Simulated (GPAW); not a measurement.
# Collinear magnetic orders of Mn3ZnC with GPAW, part 2 of 3

A self-consistent run ends on one state, which hangs on the start. Several orders of Mn3ZnC are started in GPAW and their energies compared.

GPAW 26.7.0; PBE; plane waves with GPAW's PAW setups, scalar-relativistic.

So far, largest spin moment in the augmentation sphere (μB): step 2 (run 1 (ferro +++)) 2.33.

### 3. Start 2: antiferro q=(0,0,1/2) +-+-+-

An opposed order shows whether the pairs that it reverses prefer unlike signs.

The cell is doubled to 10 atoms to hold this order. Its mesh is chosen so that both cells sample the same points.

Contents of order2.py:

```python
import json
import numpy as np
from ase import Atoms
from ase.parallel import paropen, parprint
from gpaw import GPAW

atoms = Atoms(['Mn', 'Mn', 'Mn', 'Mn', 'Mn', 'Mn', 'Zn', 'Zn', 'C', 'C'],
    cell=[[3.875537, 0.0, 0.0],
         [0.0, 3.875537, 0.0],
         [0.0, 0.0, 7.751074]],
    scaled_positions=[[0.0, 0.5, 0.25],
         [0.0, 0.5, 0.75],
         [0.5, 0.5, 0.0],
         [0.5, 0.5, 0.5],
         [0.5, 0.0, 0.25],
         [0.5, 0.0, 0.75],
         [0.0, 0.0, 0.0],
         [0.0, 0.0, 0.5],
         [0.5, 0.5, 0.25],
         [0.5, 0.5, 0.75]],
    pbc=True,
    magmoms=[3.5, -3.5, 3.5, -3.5, 3.5, -3.5, 0.0, 0.0, 0.0, 0.0])
atoms.calc = GPAW(mode={'name': 'pw', 'ecut': 700},
    xc='PBE',
    kpts={'size': (8, 8, 4), 'gamma': True},
    occupations={'name': 'fermi-dirac', 'width': 0.05},
    convergence={'density': 1e-05, 'energy': 1e-05},
    maxiter=200,
    symmetry={'tolerance': 1e-4},
    txt='order2.txt')
e = atoms.get_potential_energy(force_consistent=True)
res = {'free_energy': e, 'energy_sigma0': atoms.get_potential_energy(), 'fermi_energy': atoms.calc.get_fermi_level()}
res['moments'] = atoms.get_magnetic_moments().tolist()
res['total'] = atoms.get_magnetic_moment()
parprint('site moments (muB):', np.round(res['moments'], 3))
parprint(f"total moment: {res['total']:.3f} muB")
parprint(f'free energy: {e:.6f} eV')
atoms.calc.write('order2.gpw')
with paropen('results.json', 'w') as f:
    json.dump(res, f)
```

On the command line:

```
$ OMP_NUM_THREADS=1 mpirun -n 4 gpaw python order2.py > order2.log
```

Output:

```text
site moments (muB): [ 2.033 -2.033  2.081 -2.081  2.033 -2.033 -0.023  0.023 -0.053  0.053]
total moment: 0.000 muB
free energy: -78.837543 eV

--- order2.txt ---
Input parameters:
  mode=PW(ecut=700),
  convergence={'density': 1e-05, 'energy': 1e-05},
  kpts=MonkhorstPack(size=(8, 8, 4), gamma=True),
  maxiter=200,
  occupations=Occupations(name='fermi-dirac', width=0.05),
  symmetry=Symmetry(tolerance=0.0001),
  xc=XC(name='PBE')

Diagonalizing LCAO Hamiltonian
Converting LCAO to pw mode
   .---------.
  /|         |
 * |         |
 | |         |
 |Mn   C     |
 | |  Mn     |
 | |   Mn    |
 Zn|         |
 | |         |
 |Mn   C     |
 | .--Mn-----.
 |/    Mn   /
 Zn--------*

Atoms  # Å, Bohr magnetons
|   | symbol |        x |        y |        z |    initial magnetic moments |
|---|--------|----------|----------|----------|-----------------------------|
| 0 |     Mn | 0.000000 | 1.937769 | 1.937769 | ( 0.0000,  0.0000,  3.5000) |
| 1 |     Mn | 0.000000 | 1.937769 | 5.813306 | ( 0.0000,  0.0000, -3.5000) |
| 2 |     Mn | 1.937769 | 1.937769 | 0.000000 | ( 0.0000,  0.0000,  3.5000) |
| 3 |     Mn | 1.937769 | 1.937769 | 3.875537 | ( 0.0000,  0.0000, -3.5000) |
| 4 |     Mn | 1.937769 | 0.000000 | 1.937769 | ( 0.0000,  0.0000,  3.5000) |
| 5 |     Mn | 1.937769 | 0.000000 | 5.813306 | ( 0.0000,  0.0000, -3.5000) |
| 6 |     Zn | 0.000000 | 0.000000 | 0.000000 | ( 0.0000,  0.0000,  0.0000) |
| 7 |     Zn | 0.000000 | 0.000000 | 3.875537 | ( 0.0000,  0.0000,  0.0000) |
| 8 |      C | 1.937769 | 1.937769 | 1.937769 | ( 0.0000,  0.0000,  0.0000) |
| 9 |      C | 1.937769 | 1.937769 | 5.813306 | ( 0.0000,  0.0000,  0.0000) |

Unit cell  # Å
| periodic |        x |        y |        z |  lengths |    angles |
|----------|----------|----------|----------|----------|-----------|
|      yes | 3.875537 | 0.000000 | 0.000000 | 3.875537 | 90.000000 |
|      yes | 0.000000 | 3.875537 | 0.000000 | 3.875537 | 90.000000 |
|      yes | 0.000000 | 0.000000 | 7.751074 | 7.751074 | 90.000000 |

Number of symmetries: 8

BZ-sampling:
  Number of BZ points: 256
  Number of IBZ points: 45

  Monkhorst-Pack size: [8, 8, 4]
  Monkhorst-Pack shift: [0.0625, 0.0625, 0.125]

Plane wave coefficients: 4925
Cutoff: 700.0 eV

Spin-components: 2 (collinear spins)
Bands:           78
Projectors:      58
Spin-degeneracy: 1
Datatype:        complex128

Parallelization:
  kpt:    4
  domain: 1
  band:   1

Density:
  Valence electrons: 122.0
  Components: 2
  Grid points: [24 24 48]
  Charge: 0.0  # |e|

Potential:
  Grid points: [24 24 48]

[... setups left out ...]
Reference energy: -288862.437973  # eV

eigensolver:
  PPCG
  Converge bands: occupied
  niter=2

density mixing:
  MSR1-Mixer
  Pratt-step length: 0.05
  Maximum mixing coefficient: 0.75
  Old densities: 10
  SVD Regularization: 0.005
  Good broyden scale: 1.0
  Trust region scale: 1.0
  Backstep threshold: 4.0
  History deletion threshold: 6.0
  Fourier metric: weight=20.0, sigma=0.015

occupation numbers:
  Fermi-Dirac:
    width: 0.0500  # eV

poisson solver:
  ecut: 5600.0  # eV

xc functional:
  name: PBE with 2 nearest neighbor stencil

convergence criteria:
- Maximum integral of absolute [dens]ity change: 1e-05 electrons / valence electron
- Maximum [total energy] change in last 3 cyles: 1e-05 eV / valence electron
- Maximum integral of absolute [eigenst]ate change: 4e-08 eV^2 / valence electron
maximum number of iterations: 200

SCF iterations
|iter     |      energy | eigst |  dens |  magmom |
|---------|-------------|-------|-------|---------|
|iter:   1|       0s |  -83.782291 | +0.85 |       |  +0.0000|
|iter:   2|      17s |  -81.864923 | -0.19 | -1.15 |  +0.0000|
|iter:   3|      34s |  -81.969956 | +0.14 | -1.19 |  +0.0000|
|iter:   4|      51s |  -79.470650 | +0.16 | -1.00 |  -0.0000|
|iter:   5|      68s |  -78.609035 | -0.71 | -1.19 |  +0.0000|
|iter:   6|      85s |  -78.613816 | -1.33 | -1.58 |  -0.0000|
|iter:   7|     102s |  -78.682352 | -1.82 | -1.81 |  +0.0000|
|iter:   8|     119s |  -78.720803 | -2.22 | -2.11 |  -0.0000|
|iter:   9|     137s |  -78.750763 | -2.66 | -2.27 |  -0.0000|
|iter:  10|     154s |  -78.781333 | -2.31 | -2.30 |  +0.0000|
|iter:  11|     171s |  -78.832634 | -2.37 | -2.23 |  -0.0035|
|iter:  12|     189s |  -78.809902 | -2.15 | -2.05 |  +0.0044|
|iter:  13|     206s |  -78.797188 | -2.60 | -2.19 |  -0.0001|
|iter:  14|     223s |  -78.805203 | -2.91 | -2.52 |  +0.0054|
|iter:  15|     241s |  -78.796336 | -3.01 | -2.38 |  +0.0050|
|iter:  16|     258s |  -78.796968 | -3.68 | -2.82 |  +0.0049|
|iter:  17|     276s |  -78.797362c| -4.12 | -3.14 |  +0.0025|
|iter:  18|     293s |  -78.797347c| -4.49 | -3.32 |  +0.0025|
|iter:  19|     310s |  -78.797386c| -4.75 | -3.60 |  +0.0014|
|iter:  20|     327s |  -78.797399c| -5.26 | -3.76 |  +0.0016|
|iter:  21|     344s |  -78.797399c| -5.32 | -3.90 |  +0.0013|
|iter:  22|     362s |  -78.797415c| -5.92 | -4.20 |  +0.0009|
|iter:  23|     378s |  -78.797402c| -6.14 | -4.11 |  +0.0009|
|iter:  24|     395s |  -78.797405c| -6.38 | -4.30 |  +0.0010|
|iter:  25|     412s |  -78.797582c| -4.91 | -4.15 |  +0.0005|
|iter:  26|     430s |  -78.797405c| -4.92 | -3.26 |  +0.0009|
|iter:  27|     447s |  -78.797404c| -6.42 | -4.76 |  +0.0007|
|iter:  28|     463s |  -78.797405c| -7.45c| -4.98 |  +0.0005|
|iter:  29|     471s |  -78.797405c| -7.88c| -5.20c|  +0.0004|

Converged in 29 steps
Energy contributions relative to reference atoms: (reference = -288862.437973)

Energy contributions:
  Kinetic:          18.510277
  Coulomb:         -16.161011
  Zero:              1.088288
  External:          0.000000
  Xc:              -82.194821
  Entropy:          -0.080276
  Spinorbit:         0.000000
  ----------------------------
  Free energy:     -78.837543
  Extrapolated:    -78.797405

dipole moment: (-32.448422, -32.448422, -32.436842)  # |e|*Ang

Total magnetic moment: (0.000000, 0.000000, 0.000433)

Local magnetic moments
|        x |        y |         z |
|----------|----------|-----------|
| 0.000000 | 0.000000 |  2.033018 |  # Mn   0
| 0.000000 | 0.000000 | -2.032911 |  # Mn   1
| 0.000000 | 0.000000 |  2.081377 |  # Mn   2
| 0.000000 | 0.000000 | -2.081132 |  # Mn   3
| 0.000000 | 0.000000 |  2.033018 |  # Mn   4
| 0.000000 | 0.000000 | -2.032911 |  # Mn   5
| 0.000000 | 0.000000 | -0.023001 |  # Zn   6
| 0.000000 | 0.000000 |  0.022992 |  # Zn   7
| 0.000000 | 0.000000 | -0.053490 |  # C    8
| 0.000000 | 0.000000 |  0.053479 |  # C    9

Fermi level: 8.579
Eigenvalues  # (at kpt = [0.000, 0.000, 0.000])
| band index |      eig [eV] | occ [0-1] |      eig [eV] | occ [0-1] |
|------------|---------------|-----------|---------------|-----------|
|          0 |       -71.710 |     1.000 |       -71.709 |     1.000 |
|        ... |               |           |               |           |
|         52 |         6.613 |     1.000 |         6.613 |     1.000 |
|         53 |         7.345 |     1.000 |         7.346 |     1.000 |
|         54 |         7.407 |     1.000 |         7.407 |     1.000 |
|         55 |         7.554 |     1.000 |         7.554 |     1.000 |
|         56 |         7.554 |     1.000 |         7.554 |     1.000 |
|         57 |         7.670 |     1.000 |         7.670 |     1.000 |
|         58 |         7.951 |     1.000 |         7.951 |     1.000 |
|         59 |         8.549 |     0.643 |         8.549 |     0.643 |
|         60 |         8.789 |     0.015 |         8.789 |     0.015 |
|         61 |         8.823 |     0.008 |         8.823 |     0.007 |
|         62 |         9.200 |     0.000 |         9.200 |     0.000 |
|         63 |         9.200 |     0.000 |         9.200 |     0.000 |
|         64 |         9.532 |     0.000 |         9.532 |     0.000 |
|         65 |         9.546 |     0.000 |         9.546 |     0.000 |
|         66 |         9.837 |     0.000 |         9.837 |     0.000 |
|         67 |         9.837 |     0.000 |         9.837 |     0.000 |
|        ... |               |           |               |           |
|         77 |        13.848 |     0.000 |        13.848 |     0.000 |

No gap
No difference between direct/indirect transitions
```

The job ended after 8.4 min (4 MPI ranks of Arm Neoverse V1, shared host; peak memory 1.7 GiB; 34 min of CPU time).

Spin moment in the augmentation sphere by atom:

```
atom  spin moment in the augmentation sphere (μB)
 Mn1                                         2.03
 Mn2                                        -2.03
 Mn3                                         2.08
 Mn4                                        -2.08
 Mn5                                         2.03
 Mn6                                        -2.03
 Zn7                                        -0.02
 Zn8                                         0.02
  C9                                        -0.05
 C10                                         0.05
```

This step gave:

| Property | Result |
| --- | --- |
| magnetization | 0 μB |
| final state | antiferromagnetic |

It lies 46.4 meV a seeded atom over the first start, and its largest moment is 2.08 μB against 2.33 μB.

### 4. Order 3, typed as antiferro q=(0,1/2,1/2) +-+-+-

An opposed order shows whether the pairs that it reverses prefer unlike signs.

The cell is doubled to 10 atoms to hold this order. Its mesh is chosen so that both cells sample the same points.

Contents of order3.py:

```python
import json
import numpy as np
from ase import Atoms
from ase.parallel import paropen, parprint
from gpaw import GPAW

atoms = Atoms(['Mn', 'Mn', 'Mn', 'Mn', 'Mn', 'Mn', 'Zn', 'Zn', 'C', 'C'],
    cell=[[3.875537, 0.0, 0.0],
         [0.0, 7.751074, 0.0],
         [0.0, 3.875537, 3.875537]],
    scaled_positions=[[0.0, 0.0, 0.5],
         [0.0, 0.5, 0.5],
         [0.5, 0.25, 0.0],
         [0.5, 0.75, 0.0],
         [0.5, 0.75, 0.5],
         [0.5, 0.25, 0.5],
         [0.0, 0.0, 0.0],
         [0.0, 0.5, 0.0],
         [0.5, 0.0, 0.5],
         [0.5, 0.5, 0.5]],
    pbc=True,
    magmoms=[3.5, -3.5, 3.5, -3.5, 3.5, -3.5, 0.0, 0.0, 0.0, 0.0])
atoms.calc = GPAW(mode={'name': 'pw', 'ecut': 700},
    xc='PBE',
    kpts={'size': (8, 4, 8), 'gamma': True},
    occupations={'name': 'fermi-dirac', 'width': 0.05},
    convergence={'density': 1e-05, 'energy': 1e-05},
    maxiter=200,
    symmetry={'tolerance': 1e-4},
    txt='order3.txt')
e = atoms.get_potential_energy(force_consistent=True)
res = {'free_energy': e, 'energy_sigma0': atoms.get_potential_energy(), 'fermi_energy': atoms.calc.get_fermi_level()}
res['moments'] = atoms.get_magnetic_moments().tolist()
res['total'] = atoms.get_magnetic_moment()
parprint('site moments (muB):', np.round(res['moments'], 3))
parprint(f"total moment: {res['total']:.3f} muB")
parprint(f'free energy: {e:.6f} eV')
atoms.calc.write('order3.gpw')
with paropen('results.json', 'w') as f:
    json.dump(res, f)
```

On the command line:

```
$ OMP_NUM_THREADS=1 mpirun -n 4 gpaw python order3.py > order3.log
```

Output:

```text
site moments (muB): [ 2.483e+00 -2.483e+00  1.983e+00 -1.983e+00  1.983e+00 -1.983e+00
  1.000e-03 -1.000e-03 -2.300e-02  2.300e-02]
total moment: 0.000 muB
free energy: -78.891080 eV

--- order3.txt ---
Input parameters:
  mode=PW(ecut=700),
  convergence={'density': 1e-05, 'energy': 1e-05},
  kpts=MonkhorstPack(size=(8, 4, 8), gamma=True),
  maxiter=200,
  occupations=Occupations(name='fermi-dirac', width=0.05),
[...]
|         55 |         7.596 |     1.000 |         7.596 |     1.000 |
[...]
|         65 |         9.888 |     0.000 |         9.888 |     0.000 |
|         66 |         9.893 |     0.000 |         9.893 |     0.000 |
|         67 |        10.182 |     0.000 |        10.182 |     0.000 |
|        ... |               |           |               |           |
|         77 |        14.863 |     0.000 |        14.863 |     0.000 |

No gap
No difference between direct/indirect transitions

[key lines of the parts left out:]
Free energy:     -78.891080
Converged in 33 steps
dipole moment: (-32.426506, -80.279530, -32.465015)  # |e|*Ang
Fermi level: 8.582
```

It took 22 min on 4 MPI ranks; peak memory 2.5 GiB; 86 min of CPU time.

Spin moment in the augmentation sphere by atom:

```csv
atom,spin moment in the augmentation sphere (μB)
Mn1,2.48
Mn2,-2.48
Mn3,1.98
Mn4,-1.98
Mn5,1.98
Mn6,-1.98
Zn7,0.00
Zn8,0.00
C9,-0.02
C10,0.02
```

Read from the output:

| Property | Result |
| --- | --- |
| magnetization | 0 μB |
| final state | antiferromagnetic |

It lies 37.5 meV a seeded atom over the first start, and its largest moment is 2.48 μB against 2.33 μB.

### 5. Start 4: antiferro q=(0,0,1/2) +-+--+

Another pattern of signs weighs the neighbour shells otherwise.

The cell is doubled to 10 atoms to hold this order. Its mesh is chosen so that both cells sample the same points.

Contents of order4.py:

```python
import json
import numpy as np
from ase import Atoms
from ase.parallel import paropen, parprint
from gpaw import GPAW

atoms = Atoms(['Mn', 'Mn', 'Mn', 'Mn', 'Mn', 'Mn', 'Zn', 'Zn', 'C', 'C'],
    cell=[[3.875537, 0.0, 0.0],
         [0.0, 3.875537, 0.0],
         [0.0, 0.0, 7.751074]],
    scaled_positions=[[0.0, 0.5, 0.25],
         [0.0, 0.5, 0.75],
         [0.5, 0.5, 0.0],
         [0.5, 0.5, 0.5],
         [0.5, 0.0, 0.25],
         [0.5, 0.0, 0.75],
         [0.0, 0.0, 0.0],
         [0.0, 0.0, 0.5],
         [0.5, 0.5, 0.25],
         [0.5, 0.5, 0.75]],
    pbc=True,
    magmoms=[3.5, -3.5, 3.5, -3.5, -3.5, 3.5, 0.0, 0.0, 0.0, 0.0])
atoms.calc = GPAW(mode={'name': 'pw', 'ecut': 700},
    xc='PBE',
    kpts={'size': (8, 8, 4), 'gamma': True},
    occupations={'name': 'fermi-dirac', 'width': 0.05},
    convergence={'density': 1e-05, 'energy': 1e-05},
    maxiter=200,
    symmetry={'tolerance': 1e-4},
    txt='order4.txt')
e = atoms.get_potential_energy(force_consistent=True)
res = {'free_energy': e, 'energy_sigma0': atoms.get_potential_energy(), 'fermi_energy': atoms.calc.get_fermi_level()}
res['moments'] = atoms.get_magnetic_moments().tolist()
res['total'] = atoms.get_magnetic_moment()
parprint('site moments (muB):', np.round(res['moments'], 3))
parprint(f"total moment: {res['total']:.3f} muB")
parprint(f'free energy: {e:.6f} eV')
atoms.calc.write('order4.gpw')
with paropen('results.json', 'w') as f:
    json.dump(res, f)
```

On the command line:

```
$ OMP_NUM_THREADS=1 mpirun -n 4 gpaw python order4.py > order4.log
```

Output:

```text
site moments (muB): [ 2.347 -2.347  1.804 -1.804 -2.347  2.347 -0.026  0.026  0.     0.   ]
total moment: -0.000 muB
free energy: -78.888938 eV

--- order4.txt ---
Input parameters:
  mode=PW(ecut=700),
  convergence={'density': 1e-05, 'energy': 1e-05},
  kpts=MonkhorstPack(size=(8, 8, 4), gamma=True),
  maxiter=200,
  occupations=Occupations(name='fermi-dirac', width=0.05),
  symmetry=Symmetry(tolerance=0.0001),
[...]
|         54 |         7.477 |     1.000 |         7.477 |     1.000 |
[...]
|         64 |         9.472 |     0.000 |         9.472 |     0.000 |
|         65 |         9.738 |     0.000 |         9.738 |     0.000 |
|         66 |         9.738 |     0.000 |         9.738 |     0.000 |
|        ... |               |           |               |           |
|         77 |        13.599 |     0.000 |        13.599 |     0.000 |

No gap
No difference between direct/indirect transitions

[key lines of the parts left out:]
Free energy:     -78.888938
Converged in 26 steps
dipole moment: (-32.462389, -32.462389, -32.468299)  # |e|*Ang
Fermi level: 8.609
```

Elapsed: 7.6 min, on 4 MPI ranks; peak memory 1.7 GiB; 30 min of CPU time.

Numbers from this step:

* magnetization: 0 μB
* final state: antiferromagnetic
* largest moment: 2.347 μB

It lies 37.8 meV a seeded atom over the first start, and its largest moment is 2.35 μB against 2.33 μB.

### 6. Run 5 (ferri ++-)

An opposed order shows whether the pairs that it reverses prefer unlike signs.

Contents of order5.py:

```python
import json
import numpy as np
from ase import Atoms
from ase.parallel import paropen, parprint
from gpaw import GPAW

atoms = Atoms(['Mn', 'Mn', 'Mn', 'Zn', 'C'],
    cell=[[3.875537, 0.0, 0.0],
         [0.0, 3.875537, 0.0],
         [0.0, 0.0, 3.875537]],
    scaled_positions=[[0.0, 0.5, 0.5],
         [0.5, 0.5, 0.0],
         [0.5, 0.0, 0.5],
         [0.0, 0.0, 0.0],
         [0.5, 0.5, 0.5]],
    pbc=True,
    magmoms=[3.5, 3.5, -3.5, 0.0, 0.0])
atoms.calc = GPAW(mode={'name': 'pw', 'ecut': 700},
    xc='PBE',
    kpts={'size': (8, 8, 8), 'gamma': True},
    occupations={'name': 'fermi-dirac', 'width': 0.05},
    convergence={'density': 1e-05, 'energy': 1e-05},
    maxiter=200,
    symmetry={'tolerance': 1e-4},
    txt='order5.txt')
e = atoms.get_potential_energy(force_consistent=True)
res = {'free_energy': e, 'energy_sigma0': atoms.get_potential_energy(), 'fermi_energy': atoms.calc.get_fermi_level()}
res['moments'] = atoms.get_magnetic_moments().tolist()
res['total'] = atoms.get_magnetic_moment()
parprint('site moments (muB):', np.round(res['moments'], 3))
parprint(f"total moment: {res['total']:.3f} muB")
parprint(f'free energy: {e:.6f} eV')
atoms.calc.write('order5.gpw')
with paropen('results.json', 'w') as f:
    json.dump(res, f)
```

On the command line:

```
$ OMP_NUM_THREADS=1 mpirun -n 4 gpaw python order5.py > order5.log
```

Output:

```text
site moments (muB): [ 1.683  1.683 -2.477 -0.024 -0.015]
total moment: 0.847 muB
free energy: -39.371670 eV

--- order5.txt ---
Input parameters:
  mode=PW(ecut=700),
  convergence={'density': 1e-05, 'energy': 1e-05},
  kpts=MonkhorstPack(size=(8, 8, 8), gamma=True),
  maxiter=200,
  occupations=Occupations(name='fermi-dirac', width=0.05),
  symmetry=Symmetry(tolerance=0.0001),
  xc=XC(name='PBE')

[...]
|         25 |         5.955 |     1.000 |         6.068 |     1.000 |
[...]
|         34 |        10.060 |     0.000 |        10.015 |     0.000 |
|         35 |        10.060 |     0.000 |        10.220 |     0.000 |
|         36 |        12.755 |     0.000 |        12.736 |     0.000 |
|        ... |               |           |               |           |
|         42 |        20.380 |     0.000 |        20.416 |     0.000 |

No gap
No difference between direct/indirect transitions

[key lines of the parts left out:]
Free energy:     -39.371670
Converged in 24 steps
dipole moment: (-16.239315, -16.228096, -16.239315)  # |e|*Ang
Fermi level: 8.562
```

It took 2.9 min on 4 MPI ranks; peak memory 1.1 GiB; 12 min of CPU time.

Read from the output:

| Quantity | Value |
| --- | --- |
| magnetization | 0.8469 μB |
| final state | ferrimagnetic |
| largest moment | 2.477 μB |

It lies 62.1 meV a seeded atom over the first start, and its largest moment is 2.48 μB against 2.33 μB.

(Continued in part 3 of 3.)

[Logs and program files are shortened in this print: banners, set-up blocks, solver, clock and traceback lines can be left out without a mark of their own.]

[Logs are printed without paths, hosts, clocks, repeated set-up lines and the standing remarks that a program may print on its own settings, such as how far it seeks lower states.]

[Hosts, paths, dates, database ids (printed as entryN), source tags and the programs' standing remarks are cut or masked in the printed files.]

[Where a cell is said to come from a database of computed structures, the database is the Materials Project.]
